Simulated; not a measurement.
Two systems, one method.

**A.** KBr, space group Fm-3m.

```
K Br
1.0
     0.00000    3.18600    3.18600
     3.18600    0.00000    3.18600
     3.18600    3.18600    0.00000
K Br
1 1
Direct
  0.00000 0.00000 0.00000
  0.50000 0.50000 0.50000
```

Level of theory: DFT LDA, scalar-relativistic, plane waves, PAW; PAW set soft_1. Settings: cutoff 420 eV, 6×6×6 k-mesh, fixed occupations, search for lower states off, third order supercell 3×3×3, pair cutoff 4.656 Å, distances inside cutoff 2, atoms in the supercell 54, q-mesh of the transport sums 17×17×17, isotopes natural, dipole term asked on, 6×6×6 q-mesh, PAW set soft 1. The conductivities include the coherence part between close branches; the shares for grains, isotopes, branches and paths are of the relaxation-time populations alone. Cubic couplings among atoms farther apart than the pair cutoff are dropped, and neither the cutoff nor the q-mesh was shown to be converged here.

**B.** KI, space group Fm-3m.

Symmetry: Fm-3m, No. 225, cubic system. The conventional cell has a = 6.818 Å, b = 6.818 Å, c = 6.818 Å, α = 90.00°, β = 90.00°, γ = 90.00°. K has 6 I at 3.41 Å nearest. Nearest to I lie 6 K at 3.41 Å. Farther neighbours and most contacts between anions are not listed.

```
K I
1.0
     0.00000    3.40894    3.40894
     3.40894    0.00000    3.40894
     3.40894    3.40894    0.00000
K I
1 1
Cartesian
  0.0000 0.0000 0.0000
  3.4089 3.4089 3.4089
```

Method: DFT LDA, scalar-relativistic, plane waves, PAW; PAW set soft_1. Settings: cutoff 420 eV, 6×6×6 k-mesh, fixed occupations, search for lower states off, third order supercell 3×3×3, pair cutoff 4.971 Å, distances inside cutoff 2, atoms in the supercell 54, q-mesh of the transport sums 15×15×15, isotopes natural, dipole term asked on, 6×6×6 q-mesh, PAW set soft 1.

For which is the position of the strongest line larger?

Light atoms and short, stiff bonds raise frequencies, and A has the shorter bonds (3.19 Å against 3.41 Å). A: 130 cm⁻¹, against 115 cm⁻¹ for B. The difference is 15 cm⁻¹, or 13 %.

For A:

Transverse modes. Infrared lines, with heights relative to the strongest:

```tsv
position (cm⁻¹)	label	IR intensity ((D/A)^2/amu), degenerate modes summed, relative
130	T1u	100
```

For B:

Transverse modes.

```tsv
position (cm⁻¹)	label	IR intensity ((D/A)^2/amu), degenerate modes summed, relative
115	T1u	100
```

Measured cost of this study's runs, whether or not they are used above (LDA, cutoff 420 eV), all on 1 × NVIDIA GB200 with 18 threads of Arm Neoverse V2, shared host:

| run | formula | atoms | k-mesh | q-mesh | third-order supercell | dense mesh | runs | wall time |
| --- | --- | --- | --- | --- | --- | --- | --- | --- |
| SCF | KI | 2 | 4×4×4 | – | – | – | 1 | 1.4 s |
| cell relaxation | KI | 2 | 6×6×6 | – | – | – | 3 | 2.2 to 2.8 s each |
| finite-displacement phonons and thermal conductivity | KI | 2 in the unit cell | 6×6×6 | 6×6×6 | 3×3×3 | 15×15×15 | 1 | 1.8 min |
| SCF | KBr | 2 | 6×6×6 | – | – | – | 1 | 1.3 s |
| cell relaxation | KBr | 2 | 6×6×6 | – | – | – | 3 | 1.6 to 2.4 s each |
| finite-displacement phonons and thermal conductivity | KBr | 2 in the unit cell | 6×6×6 | 6×6×6 | 3×3×3 | 17×17×17 | 1 | 52 s |

[Logs are printed without paths, hosts, clocks, repeated set-up lines and the standing remarks that a program may print on its own settings, such as how far it seeks lower states.]

[Hosts, paths, dates, database ids (printed as entryN), source tags and the programs' standing remarks are cut or masked in the printed files.]

[A step with changed settings may run another functional than the one named; its input shows which.]
